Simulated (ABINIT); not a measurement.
MgH2 (P4_2/mnm), treated twice.

Symmetry: P4_2/mnm, No. 136, tetragonal system. Conventional cell: a = 4.517 Å, b = 4.517 Å, c = 3.020 Å, α = 90.00°, β = 90.00°, γ = 90.00°. Nearest to Mg lie 6 H at 1.95 Å. Nearest to H lie 3 Mg at 1.95 Å. Farther neighbours are not listed.

```xyz
6
Lattice="4.5168 0.0000 0.0000 0.0000 4.5168 0.0000 0.0000 0.0000 3.0205" Properties=species:S:1:pos:R:3 pbc="T T T"
Mg    0.0000    0.0000    0.0000
Mg    2.2584    2.2584    1.5102
H     1.3821    1.3821    0.0000
H     0.8763    3.6405    1.5102
H     3.1347    3.1347    0.0000
H     3.6405    0.8763    1.5102
```

The cell and positions come from the Crystallography Open Database and are kept as given unless a step says otherwise.

The first (ABINIT, G0W0 on PBE, norm-conserving files, 4×4×4 mesh, 83 bands, screening to 108.8 eV, Godby-Needs plasmon pole) moved the gap on the mesh from 3.90 eV to 5.85 eV.

Question: What gap does the second give (ABINIT, QSGW on PBE, norm-conserving files, 4×4×4 mesh, 83 bands, screening to 108.8 eV, Godby-Needs plasmon pole, carried to self-consistency)?

6.97 eV, that is +1.11 eV from the first. Updating levels and orbitals weakens the screening, and without vertex terms the gap overshoots.

A denser mesh or path gives a starting gap of 3.76 eV: the GW mesh misses a band edge, so its gaps are not the fundamental one.

The 4×4×4 mesh is coarse for this cell, which bears on the long-range parts of exchange and screening.

Measured cost of this study's runs, whether or not they are used above (ABINIT, PBE, MgH2, 6 atoms, cutoff 38 Ha), all on 8 MPI ranks of Arm Neoverse V2, shared host:

| run | k-mesh | bands | screening cutoff | frequencies | runs | wall time |
| --- | --- | --- | --- | --- | --- | --- |
| SCF | 4×4×6 | – | – | – | 1 | 6.7 s |
| states at fixed density | 4×4×4 | 91 | – | – | 1 | 20 s |
| screening | 4×4×4 | 83 | 4 Ha | plasmon pole | 1 | 30 s |
| G0W0 self-energy | 4×4×4 | 83 | 4 Ha | plasmon pole | 1 | 8.3 s |
| QSGW self-energy, one cycle | 4×4×4 | 83 | 4 Ha | plasmon pole | 5 | 82 to 84 s each |
| screening, one cycle | 4×4×4 | 83 | 4 Ha | plasmon pole | 8 | 4.9 to 28 s each |

Each time is that of one step. Some steps read the files of earlier runs, which need not all be listed here.

[Paths, hosts, dates, memory and timing lines, banners, echoed tables and standing remarks are left out of the program output.]

[Logs are printed without paths, hosts, clocks, repeated set-up lines and the standing remarks that a program may print on its own settings, such as how far it seeks lower states.]

[Runs of the session that timed out or met a known fault of the program may be left out.]

[Hosts, paths, dates, database ids (printed as entryN), source tags and the programs' standing remarks are cut or masked in the printed files.]

[G0W0 gaps are taken among the corrected bands and points alone; a level outside them can change the order at an edge.]

[Where the unnamed code stands beside ABINIT at settings called matched, ABINIT's density can come from a denser mesh and the files from another edition; pairs whose starting gaps differed by over 0.03 eV were left out, so agreement reads better than it is.]
